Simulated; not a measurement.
# S_Cd (−2) in a 54-atom cell of CdS (F-43m)

How does the lattice of CdS (F-43m) respond to S_Cd at charge −2, and which states lie at the filling edge? The model is a cell of 54 host atoms with 1 Cd taken out and 1 S put in.

Program: an electronic-structure code. Level of theory: plane-wave PAW DFT, r2SCAN; relaxation and single points of a defect supercell at fixed charge in a uniform background. Results are calculated unless marked as measured.

### 1. Set-up

The cell holds 54 atoms: 26 Cd and 28 S. Cell: a = 12.471 Å, b = 12.471 Å, c = 12.471 Å, α = 60.0°, β = 60.0°, γ = 60.0°. It derives from CdS (space group F-43m). Nearest the centre at fractional (0.667, 0.333, 0.667): S47 at 0.00 Å, S40 at 2.55 Å, S22 at 2.55 Å, S28 at 2.55 Å, S24 at 2.55 Å, Cd45 at 4.16 Å, Cd37 at 4.16 Å, Cd51 at 4.16 Å. The cell carries charge −2.

Known beforehand: the electronic dielectric constant, 6.49, and the static one, 10.34, computed on the host (DFPT, PBEsol, on the r2SCAN cell), and a cell off the functional's own equilibrium shifts the ionic part.

The cell's shortest repeat is 12.5 Å.

The total moment is held at 2 μB.

### 2. Relaxing the atoms, r2SCAN

Each atom starts 0.05 Å or so off its site in a random direction: a symmetric start keeps its symmetry, and would miss off-centre moves and Jahn–Teller distortions. Forces are taken at one point at (¼, ¼, ¼). The cell holds 2 electrons more than the neutral one, with a uniform background that keeps it neutral on the whole. The moment is locked at 2 μB to get this spin state; other moments, where tried, are runs of their own.

Contents of qm2_M2.relax/input.yaml:

```yaml
crystal:
  lattice:
    - [0.0, 8.81802939, 8.81802939]
    - [8.81802939, 0.0, 8.81802939]
    - [8.81802939, 8.81802939, 0.0]
  atoms:
    - { symbol: Cd, position: [0.0, 0.0, 0.0] }
    - { symbol: S, position: [0.25, 0.25, 0.25] }
    - { symbol: Cd, position: [0.0, 0.0, 0.33333333] }
    - { symbol: S, position: [0.25, 0.25, 0.58333333] }
    - { symbol: Cd, position: [0.0, 0.0, 0.66666667] }
    - { symbol: S, position: [0.25, 0.25, 0.91666667] }
    - { symbol: Cd, position: [0.0, 0.33333333, 0.0] }
    - { symbol: S, position: [0.25, 0.58333333, 0.25] }
    - { symbol: Cd, position: [0.0, 0.33333333, 0.33333333] }
    - { symbol: S, position: [0.25, 0.58333333, 0.58333333] }
    - { symbol: Cd, position: [0.0, 0.33333333, 0.66666667] }
    - { symbol: S, position: [0.25, 0.58333333, 0.91666667] }
    - { symbol: Cd, position: [0.0, 0.66666667, 0.0] }
    - { symbol: S, position: [0.25, 0.91666667, 0.25] }
    - { symbol: Cd, position: [0.0, 0.66666667, 0.33333333] }
    - { symbol: S, position: [0.25, 0.91666667, 0.58333333] }
    - { symbol: Cd, position: [0.0, 0.66666667, 0.66666667] }
    - { symbol: S, position: [0.25, 0.91666667, 0.91666667] }
    - { symbol: Cd, position: [0.33333333, 0.0, 0.0] }
    - { symbol: S, position: [0.58333333, 0.25, 0.25] }
    - { symbol: Cd, position: [0.33333333, 0.0, 0.33333333] }
    - { symbol: S, position: [0.58333333, 0.25, 0.58333333] }
    - { symbol: Cd, position: [0.33333333, 0.0, 0.66666667] }
    - { symbol: S, position: [0.58333333, 0.25, 0.91666667] }
    - { symbol: Cd, position: [0.33333333, 0.33333333, 0.0] }
    - { symbol: S, position: [0.58333333, 0.58333333, 0.25] }
    - { symbol: Cd, position: [0.33333333, 0.33333333, 0.33333333] }
    - { symbol: S, position: [0.58333333, 0.58333333, 0.58333333] }
    - { symbol: Cd, position: [0.33333333, 0.33333333, 0.66666667] }
    - { symbol: S, position: [0.58333333, 0.58333333, 0.91666667] }
    - { symbol: Cd, position: [0.33333333, 0.66666667, 0.0] }
    - { symbol: S, position: [0.58333333, 0.91666667, 0.25] }
    - { symbol: Cd, position: [0.33333333, 0.66666667, 0.33333333] }
    - { symbol: S, position: [0.58333333, 0.91666667, 0.58333333] }
    - { symbol: Cd, position: [0.33333333, 0.66666667, 0.66666667] }
    - { symbol: S, position: [0.58333333, 0.91666667, 0.91666667] }
    - { symbol: Cd, position: [0.66666667, 0.0, 0.0] }
    - { symbol: S, position: [0.91666667, 0.25, 0.25] }
    - { symbol: Cd, position: [0.66666667, 0.0, 0.33333333] }
    - { symbol: S, position: [0.91666667, 0.25, 0.58333333] }
    - { symbol: Cd, position: [0.66666667, 0.0, 0.66666667] }
    - { symbol: S, position: [0.91666667, 0.25, 0.91666667] }
    - { symbol: Cd, position: [0.66666667, 0.33333333, 0.0] }
    - { symbol: S, position: [0.91666667, 0.58333333, 0.25] }
    - { symbol: Cd, position: [0.66666667, 0.33333333, 0.33333333] }
    - { symbol: S, position: [0.91666667, 0.58333333, 0.58333333] }
    - { symbol: S, position: [0.66666667, 0.33333333, 0.66666667] }
    - { symbol: S, position: [0.91666667, 0.58333333, 0.91666667] }
    - { symbol: Cd, position: [0.66666667, 0.66666667, 0.0] }
    - { symbol: S, position: [0.91666667, 0.91666667, 0.25] }
    - { symbol: Cd, position: [0.66666667, 0.66666667, 0.33333333] }
    - { symbol: S, position: [0.91666667, 0.91666667, 0.58333333] }
    - { symbol: Cd, position: [0.66666667, 0.66666667, 0.66666667] }
    - { symbol: S, position: [0.91666667, 0.91666667, 0.91666667] }
  host:
    repeats: [3, 3, 3]
    atoms:
      - { symbol: Cd, position: [0.0, 0.0, 0.0] }
      - { symbol: S, position: [0.75, 0.75, 0.75] }
total_charge: -2
basis:
  ecutwfc: 500
  xc_grid: 2
hamiltonian:
  xc: r2scan
  pseudopotentials: { kind: paw, paw: { folder: soft_1 } }
kpoints:
  mp_grid: { grid: [1, 1, 1], shift: [0.25, 0.25, 0.25] }
magnetization:
  spin_polarized: true
  initial_magnetization: 2
  spin_locking: { lock_magnetization: hard }
scf:
  occupations: { method: fixed }
  max_iter: 100
output:
  forces: true
  charged_corrections:
    epsilon: 6.49
    static_epsilon: 10.34
    defect_position: [0.666667, 0.333333, 0.666667]
relax:
  f_tol: 0.02
  max_steps: 80
  random_displacement: { amplitude: 0.05, seed: 2308 }
checkpoint:
  write: "../qm2_M2.relax.run"
  compress: false
  write_wavefunctions: true
  write_every: 100000
```

The run is started by

```bash
dft run input.yaml --threads 5 --pin off --max-ram 37683MiB --backend cuda --events-out ev --progress --plain --runs-dir out
```

Numbers of over 12 decimals in the logs are rounded to 6 here.

Output:

```text
[... repeated set-up lines and file paths are left out, and long positions are rounded to six places ...]
Warning: This run holds its total moment fixed (magnetization.spin_locking.lock_magnetization: hard) and mixes its density by anderson or broyden (scf.mixing.algorithm, typed or taken by auto). [...]
Engine: dft, x86_64-unknown-linux-gnu
Pseudopotentials: kind: paw
Pseudopotential: Cd, paw, valence charge 20, recommended cutoff 500 eV (meta_gga), soft_1/Cd.paw
Pseudopotential: S, paw, valence charge 6, recommended cutoff 500 eV (meta_gga), soft_1/S.paw
Functional definition: r2SCAN
  parameter k0 = 0.174
  parameter k1 = 0.065
  parameter a1 = 4.9479
  exchange = r2scan_x(k0 = k0, k1 = k1, a1 = a1)
  correlation = r2scan_c
device memory: the entry about to start is reckoned to put 9.9 GiB on a device that reports 63.4 GiB free
GPU FFT provider: cuFFT
GPU libraries: cuBLAS 13.8.2, cuFFT 12.4.0, cuSOLVER 12.3.4
Crystal: 54 atoms, lattice volume = 1371.338 Å³
Basis set: ecut = 500 eV, 34717 PW (Γ), exchange–correlation on 192×192×192 points (8 copies of the dense FFT grid, shifted against one another)
Bands: 416, of which v1, the nominal top of the filled ones, is band 345 counted from 1 (344 counted from 0)
Symmetry: 1 space group operations
k-points: 1
Non-local potential: Cd, projectors of the file, l = 0: 3, l = 1: 2, l = 2: 2, l = 3: 1
Non-local potential: S, projectors of the file, l = 0: 2, l = 1: 2, l = 2: 1
PAW form: soft (Blöchl's): semilocal exchange-correlation on the pseudo side does not see the compensation charge
PAW frozen core: Cd, regenerated for the run's functional (the file was generated under x = pbe(κ = 0.804, μ = 0.219515), c = pbe(β = 0.066725))
PAW frozen core: S, regenerated for the run's functional (the file was generated under x = pbe(κ = 0.804, μ = 0.219515), c = pbe(β = 0.066725))
PAW one-centre angular grid: Cd, 590 points (default); XC on 160 Gauss nodes
PAW one-centre angular grid: S, 302 points (default); XC on 160 Gauss nodes
Initial density: superposition of atomic densities (chi_scale 0.1, normalization cell, long waves kept (reshape's long-wave potential 0.33 eV rms))
Starting moments: Σ|m| = 2 μB on 54 of 54 sites
Initial wavefunctions: pseudopotential atomic-orbital guess
GPU buffer pool allocated for 884736 grid points (all kernels)
GPU transforms: local potential: pruned to the plane-wave sphere, on 90×90×90; band sums: pruned to the plane-wave sphere, on 96×96×96
Functional: x = r2scan, c = r2scan; τ floored in thin density (d = 2e-4 eV/Å³)
SCF iter   1: F=—  HF=-240358.022085 eV  |F-HF|=—  |Δ(HF+E_count)|=         —  Δρ=1.67e-2 (↑1.40e-2 ↓1.67e-2)  dr2=2.79e1  dr2_τ=1.92e-1  dr2_m=1.04e-1  M=2.000 μB ∫|m|=2.005 μB  β_m=1.20  ethr=3.10e-3  ⟨swp⟩=5.0  Hψ=2420  notcnv=0  defer=130
preconditioner: auto → Resta (q_TF=auto, 2.433 Å⁻¹)  ε∞=4.3  [insulator: Δε(μ)=0.102 eV  Ē_g=12.051 eV  n_scr=330 (ndim 8)  ℏωp=22.0 eV  f_vac=0.076  ε∞_Penn≈4.3]
spin=Collinear: Resta preconditioning applied to the charge; magnetization (m = ρ↑ − ρ↓) channel mixes plain (no charge-response kernel on spin).
SCF iter   2: F=—  HF=-240356.649797 eV  |F-HF|=—  |Δ(HF+E_count)|=    1.37e0  Δρ=1.04e-2 (↑1.04e-2 ↓1.04e-2)  dr2=5.98e0  dr2_τ=7.99e-2  dr2_m=8.07e-2  M=2.000 μB ∫|m|=2.145 μB  β_m=1.20  ethr=3.10e-3  ⟨swp⟩=3.0  Hψ=1603  notcnv=0  defer=137  κ⁻¹=1.0e0(r=1)
SCF iter   3: F=—  HF=-240357.069620 eV  |F-HF|=—  |Δ(HF+E_count)|=   4.20e-1  Δρ=8.13e-3 (↑8.13e-3 ↓6.59e-3)  dr2=2.70e0  dr2_τ=3.21e-2  dr2_m=8.75e-2  M=2.000 μB ∫|m|=3.626 μB  β_m=1.20  ethr=8.67e-4  ⟨swp⟩=2.5  Hψ=1300  notcnv=0  defer=137  κ⁻¹=6.9e-2(r=2)
SCF iter   4: F=—  HF=-240357.269320 eV  |F-HF|=—  |Δ(HF+E_count)|=   2.00e-1  Δρ=5.63e-3 (↑5.63e-3 ↓5.40e-3)  dr2=1.51e0  dr2_τ=1.49e-2  dr2_m=4.10e-3  M=2.000 μB ∫|m|=3.745 μB  β_m=1.20  ethr=3.91e-4  ⟨swp⟩=3.0  Hψ=1300  notcnv=0  defer=138  κ⁻¹=1.2e-2(r=3)
SCF iter   5: F=—  HF=-240357.348701 eV  |F-HF|=—  |Δ(HF+E_count)|=   7.94e-2  Δρ=2.62e-3 (↑2.62e-3 ↓2.03e-3)  dr2=3.15e-1  dr2_τ=4.23e-3  dr2_m=2.90e-2  M=2.000 μB ∫|m|=3.774 μB  β_m=1.20  ethr=2.19e-4  ⟨swp⟩=2.5  Hψ=1505  notcnv=0  defer=138  κ⁻¹=2.1e-3(r=4)
SCF iter   6: F=—  HF=-240357.418044 eV  |F-HF|=—  |Δ(HF+E_count)|=   6.93e-2  Δρ=9.36e-4 (↑9.36e-4 ↓8.83e-4)  dr2=4.47e-2  dr2_τ=4.40e-4  dr2_m=8.48e-4  M=2.000 μB ∫|m|=3.723 μB  β_m=1.20  ethr=4.56e-5  ⟨swp⟩=3.0  Hψ=1981  notcnv=0  defer=138  κ⁻¹=8.8e-4(r=5)
SCF iter   7: F=—  HF=-240357.431807 eV  |F-HF|=—  |Δ(HF+E_count)|=   1.38e-2  Δρ=5.30e-4 (↑5.30e-4 ↓5.25e-4)  dr2=1.49e-2  dr2_τ=1.22e-4  dr2_m=1.69e-4  M=2.000 μB ∫|m|=3.718 μB  β_m=1.20  ethr=6.48e-6  ⟨swp⟩=2.5  Hψ=1185  notcnv=0  defer=138  κ⁻¹=3.9e-4(r=6)
SCF iter   8: F=—  HF=-240357.435085 eV  |F-HF|=—  |Δ(HF+E_count)|=   3.28e-3  Δρ=2.63e-4 (↑2.63e-4 ↓2.15e-4)  dr2=3.46e-3  dr2_τ=4.02e-5  dr2_m=1.47e-4  M=2.000 μB ∫|m|=3.716 μB  β_m=1.20  ethr=2.16e-6  ⟨swp⟩=2.0  Hψ=1183  notcnv=0  defer=138  κ⁻¹=6.9e-5(r=7)
SCF iter   9: F=—  HF=-240357.447304 eV  |F-HF|=—  |Δ(HF+E_count)|=   1.22e-2  Δρ=1.36e-4 (↑1.29e-4 ↓1.36e-4)  dr2=8.76e-4  dr2_τ=9.43e-6  dr2_m=1.24e-5  M=2.000 μB ∫|m|=3.719 μB  β_m=1.20  ethr=5.01e-7  ⟨swp⟩=2.5  Hψ=1247  notcnv=0  defer=133  κ⁻¹=2.0e-5(r=8)
SCF iter  10: F=—  HF=-240357.447595 eV  |F-HF|=—  |Δ(HF+E_count)|=   2.91e-4  Δρ=8.37e-5 (↑8.33e-5 ↓8.37e-5)  dr2=3.46e-4  dr2_τ=2.77e-6  dr2_m=6.55e-6  M=2.000 μB ∫|m|=3.721 μB  β_m=1.20  ethr=1.27e-7  ⟨swp⟩=2.5  Hψ=1162  notcnv=0  defer=138  κ⁻¹=1.8e-5(r=8)
SCF iter  11: F=—  HF=-240357.447764 eV  |F-HF|=—  |Δ(HF+E_count)|=   1.69e-4  Δρ=3.23e-5 (↑3.03e-5 ↓3.23e-5)  dr2=6.17e-5  dr2_τ=5.97e-7  dr2_m=1.39e-6  M=2.000 μB ∫|m|=3.721 μB  β_m=1.20  ethr=5.01e-8  ⟨swp⟩=2.5  Hψ=1185  notcnv=0  defer=138  κ⁻¹=1.1e-5(r=8)
SCF iter  12: F=—  HF=-240357.447773 eV  |F-HF|=—  |Δ(HF+E_count)|=   8.70e-6  Δρ=1.85e-5 (↑1.81e-5 ↓1.85e-5)  dr2=1.21e-5  dr2_τ=2.38e-7  dr2_m=7.73e-8  M=2.000 μB ∫|m|=3.721 μB  β_m=1.20  ethr=8.94e-9  ⟨swp⟩=3.0  Hψ=1188  notcnv=0  defer=138  κ⁻¹=3.5e-6(r=8)
SCF iter  13: F=-240357.447778 eV  HF=-240357.447778 eV  |F-HF|=5.91e-8  |Δ(HF+E_count)|=   5.47e-6  Δρ=1.02e-5 (↑1.02e-5 ↓9.82e-6)  dr2=2.78e-6  dr2_τ=8.71e-8  dr2_m=9.07e-8  M=2.000 μB ∫|m|=3.720 μB  ethr=1.45e-9  ⟨swp⟩=4.0  Hψ=2466  notcnv=0
SCF 1 converged in 13 iterations: F = -240357.447778 eV  dr2 = 2.78e-6
  greatest PAW one-centre occupation: 1.002 electrons in one spin orbital (limit 2), on the Cd atom at site 32 (counted from 0), in its partial waves of l = 0
[...]
SCF iter   3: F=—  HF=-240359.277831 eV  |F-HF|=—  |Δ(HF+E_count)|=   2.14e-4  Δρ=8.91e-5 (↑8.89e-5 ↓8.91e-5)  dr2=1.82e-4  dr2_τ=4.96e-6  dr2_m=7.16e-8  M=2.000 μB ∫|m|=2.176 μB  β_m=1.20  ethr=4.48e-8  ⟨swp⟩=2.0  Hψ=1131  notcnv=0  defer=138  κ⁻¹=1.8e-3(r=2)
SCF iter   4: F=—  HF=-240359.277872 eV  |F-HF|=—  |Δ(HF+E_count)|=   4.01e-5  Δρ=1.54e-5 (↑1.54e-5 ↓1.52e-5)  dr2=1.62e-5  dr2_τ=1.26e-7  dr2_m=1.30e-7  M=2.000 μB ∫|m|=2.175 μB  β_m=1.20  ethr=2.63e-8  ⟨swp⟩=2.0  Hψ=1393  notcnv=0  defer=129  κ⁻¹=1.6e-4(r=3)
SCF iter   5: F=—  HF=-240359.296176 eV  |F-HF|=—  |Δ(HF+E_count)|=   1.83e-2  Δρ=8.53e-6 (↑8.25e-6 ↓8.53e-6)  dr2=4.09e-6  dr2_τ=4.09e-8  dr2_m=3.46e-8  M=2.000 μB ∫|m|=2.175 μB  β_m=1.20  ethr=2.35e-9  ⟨swp⟩=2.0  Hψ=1163  notcnv=0  defer=129  κ⁻¹=9.1e-5(r=4)
SCF iter   6: F=—  HF=-240359.296177 eV  |F-HF|=—  |Δ(HF+E_count)|=   6.13e-7  Δρ=5.95e-6 (↑5.95e-6 ↓5.63e-6)  dr2=9.69e-7  dr2_τ=1.84e-8  dr2_m=8.92e-9  M=2.000 μB ∫|m|=2.175 μB  β_m=1.20  ethr=5.93e-10  ⟨swp⟩=2.0  Hψ=1139  notcnv=0  defer=129  κ⁻¹=3.3e-5(r=5)
SCF iter   7: F=—  HF=-240359.296177 eV  |F-HF|=—  |Δ(HF+E_count)|=   3.51e-7  Δρ=3.18e-6 (↑3.01e-6 ↓3.18e-6)  dr2=2.53e-7  dr2_τ=4.79e-9  dr2_m=2.54e-9  M=2.000 μB ∫|m|=2.175 μB  β_m=1.20  ethr=1.40e-10  ⟨swp⟩=2.0  Hψ=1163  notcnv=0  defer=129  κ⁻¹=1.1e-5(r=6)
SCF iter   8: F=-240359.296178 eV  HF=-240359.296178 eV  |F-HF|=2.65e-8  |Δ(HF+E_count)|=   1.72e-7  Δρ=1.05e-6 (↑1.05e-6 ↓1.04e-6)  dr2=5.20e-8  dr2_τ=4.22e-10  dr2_m=6.31e-10  M=2.000 μB ∫|m|=2.175 μB  ethr=1.45e-11  ⟨swp⟩=4.0  Hψ=2440  notcnv=0
SCF 19 converged in 8 iterations: F = -240359.296178 eV  dr2 = 5.20e-8
relax step  19: F+E_penalty+E_count = -240359.29617754 eV  Δ(F+E_penalty+E_count) = -7.102e-4 eV  max|allowed force component| = 4.498e-3 eV/Å  Δτ_max = 0.0084 Å  (8 SCF iters, accepted)
NSCF: frozen V_eff on 1 k-points
the band table was solved once a step of the walk had ended and its energy, with any forces and stress, was formed, with the checks that follow a solve (4382 applications of the Hamiltonian). They found nothing against the state; [...]
iter 1 solved again at ethr=7.54e-12 eV; its pass at ethr=3.10e-3 eV (dr2=5.20e-8 eV) is discarded
SCF iter   1: F=—  HF=-240359.296177 eV  |F-HF|=—  |Δ(HF+E_count)|=         —  Δρ=1.05e-6 (↑1.05e-6 ↓1.04e-6)  dr2=5.20e-8  dr2_τ=4.22e-10  dr2_m=6.31e-10  M=2.000 μB ∫|m|=2.175 μB  β_m=1.20  ethr=7.54e-12  ⟨swp⟩=2.0  Hψ=3002  notcnv=0
SCF iter   2: F=-240359.296178 eV  HF=-240359.296177 eV  |F-HF|=1.93e-8  |Δ(HF+E_count)|=   1.44e-8  Δρ=7.71e-7 (↑7.60e-7 ↓7.71e-7)  dr2=3.08e-8  dr2_τ=2.00e-10  dr2_m=5.27e-11  M=2.000 μB ∫|m|=2.175 μB  ethr=7.53e-12  ⟨swp⟩=3.0  Hψ=1974  notcnv=0
SCF 20 converged in 2 iterations: F = -240359.296178 eV  dr2 = 3.08e-8
NSCF: frozen V_eff on 1 k-points
the band table was solved once a step of the walk had ended and its energy, with any forces and stress, was formed, with the checks that follow a solve (3292 applications of the Hamiltonian). They found nothing against the state; [...]
SCF converged after 2 iterations
Stability not checked: this state was not tested for a lower state beside it, because the mixer in use, unlike msr1, does not test its closes by its own steps (another_mixer; see scf.mixing.algorithm and scf.lower_state_search)
Magnetization: 2.0000 μB (346.0000 up, 344.0000 down)
Absolute magnetization: 2.1795 μB (∫|ρ↑−ρ↓|, with the PAW one-centre terms)
Spin contamination: 0.0129 ħ² per cell (⟨S²⟩ above its minimum at these occupations)
Per-site moments (μB) at R_I (Å): [(-0.000139541, 1.044178), (0.016518, 1.036800), (0.000115425, 1.051158), [... 51 left out ...]
Free energy (F): -240359.296178 eV
Harris-Foulkes:  -240359.296177 eV  (|F-HF|=1.93e-8)
Internal energy: -240359.296178 eV  (E = F + TS)
E sigma→0 (E₀):  -240359.296178 eV
Fermi energy:    7.527194 (↑ 7.527194, ↓ 6.904420) eV
--- Per-component energies (eV) ---
  E_band       = -14144.228249
  E_kinetic    = 14425.246798
  E_local      = -107811.608833  (includes V_loc(G=0)·N_el)
  E_nonlocal   = 4125.386401
  E_hartree    = 49053.115938
  E_xc         = -6227.068763
  E_vxc        = -8144.001891  (∫ρ·V_xc dr)
  E_paw        = -124448.660874  (= ΣΔE_a)
  E_vpaw       = -15351.445520  (= ΣTr[D̂ρ^β])
  E_aug_tail   = 0.000337  (compensation charges beyond the density's cutoff)
  E_vtau       = 505.964012  (kinetic-family band-sum trace: ∫τ·v_τ [+ j·A + Jᵃ·Aᵃ] dr)
  E_ewald      = -69457.949830
  E_core_change = -17.757351  (= ΣΔE_core)
  E_smearing   = -0.000000  (= −TS)
  E_closure    = -0.000000  (closes the sum)
  E_deformation_potential = -24.717523  (in the stress; not in F)
  Σ components = -240359.296178   (vs F -240359.296178, Δ=0.00e0)
--- Forces (eV/Å), atoms counted from 1 ---
  atom   1  Cd     0.00011056     0.00072901     0.00070292
  atom   2  S      0.00026771    -0.00113073     0.00056694
  [... 19 atoms left out ...]
  atom  22  S     -0.00414281    -0.00103546    -0.00080737
  [... 1 atom left out ...]
  atom  24  S      0.00039940    -0.00301430     0.00076690
  atom  25  Cd    -0.00056448     0.00146362     0.00104880
  [... 2 atoms left out ...]
  atom  28  S      0.00085518    -0.00151976    -0.00137539
  [... 8 atoms left out ...]
  atom  37  Cd    -0.00210555     0.00004849     0.00114806
  [... 2 atoms left out ...]
  atom  40  S      0.00167959    -0.00061457    -0.00016932
  atom  41  Cd     0.00110432    -0.00048664     0.00112827
  [... 1 atom left out ...]
  atom  43  Cd    -0.00152763     0.00044974    -0.00136688
  [... 3 atoms left out ...]
  atom  47  S     -0.00095072     0.00221791    -0.00208952
  [... 5 atoms left out ...]
  atom  53  Cd    -0.00088434    -0.00124056     0.00046079
  [... 1 atom left out ...]
  max |Σ_I F_I| component: 2.48e-3 eV/Å
--- Charged-cell corrections in eV (Makov–Payne, q = -2.000 e, ε = 10.340) ---
  F (periodic)     = -240359.296178  (uncorrected; the corrections below are reported, never added to it)
  E_corr1          = +0.724079  (monopole, q²α_M/2εL)
  F Makov-Payne    = -240358.572098  (F + E_corr1; no measured alignment; for a localised charge, not one spread in a band: unchecked)
  no potential alignment in this run, which stands beside a crystal: run the host's input off dft write-host-input, and read the two finished runs by dft place-levels (neither reads a slab, a wire or a sheet, whose cell leaves a vacuum)
--- Band table (eV) ---
  k-point 0 ↑: bands = ["-98.0789", "-98.0698", "-98.0543", "-98.0519", [... 408 left out ...] "13.8181", "13.8424", "13.9136", "13.9248"]
  k-point 0 ↓: bands = ["-98.0790", "-98.0697", "-98.0543", "-98.0519", [... 408 left out ...] "13.8371", "13.8632", "13.9239", "13.9386"]
--- Relaxed structure (19 steps of the walk, 18 accepted, 0 SCFs on fresh bases) ---
  F+E_penalty+E_count = -240359.29617754 eV   max|allowed force component| = 4.498e-3 eV/Å
  atoms:
    - { symbol: Cd, position: [-0.003912, -0.000522, -0.000386] }
    - { symbol: S, position: [0.255175, 0.253912, 0.235784] }
    [... 19 atoms left out ...]
    - { symbol: S, position: [0.588591, 0.257915, 0.591210] }
    [... 1 atom left out ...]
    - { symbol: S, position: [0.585900, 0.245378, 0.920300] }
    - { symbol: Cd, position: [0.342665, 0.330669, -0.010976] }
    [... 2 atoms left out ...]
    - { symbol: S, position: [0.585847, 0.587017, 0.578706] }
    [... 8 atoms left out ...]
    - { symbol: Cd, position: [0.658996, 0.001492, 0.001490] }
    [... 2 atoms left out ...]
    - { symbol: S, position: [1.028848, 0.206707, 0.540050] }
    - { symbol: Cd, position: [0.655047, 0.015608, 0.662657] }
    [... 1 atom left out ...]
    - { symbol: Cd, position: [0.661467, 0.330002, 0.004558] }
    [... 3 atoms left out ...]
    - { symbol: S, position: [0.748382, 0.346283, 0.679411] }
    [... 5 atoms left out ...]
    - { symbol: Cd, position: [0.661521, 0.671157, 0.663345] }
    [... 1 atom left out ...]
```

Wall time 42 s (1 × NVIDIA H100 80GB HBM3 with 5 threads of AMD EPYC 7R13 (Zen 3), shared host); peak memory 3.5 GiB; 81 s of CPU time.

(Continued in part 2 of 2.)

[Logs are printed without paths, hosts, clocks, repeated set-up lines and the standing remarks that a program may print on its own settings, such as how far it seeks lower states.]

[Hosts, paths, dates, database ids (printed as entryN), source tags and the programs' standing remarks are cut or masked in the printed files.]

[A defect's name tells the site on which it was built; relaxed atoms can leave that site.]

[For some hosts the program warned that the k-mesh of the response run may be too coarse for force constants and the static dielectric constant; such warnings are not shown here.]
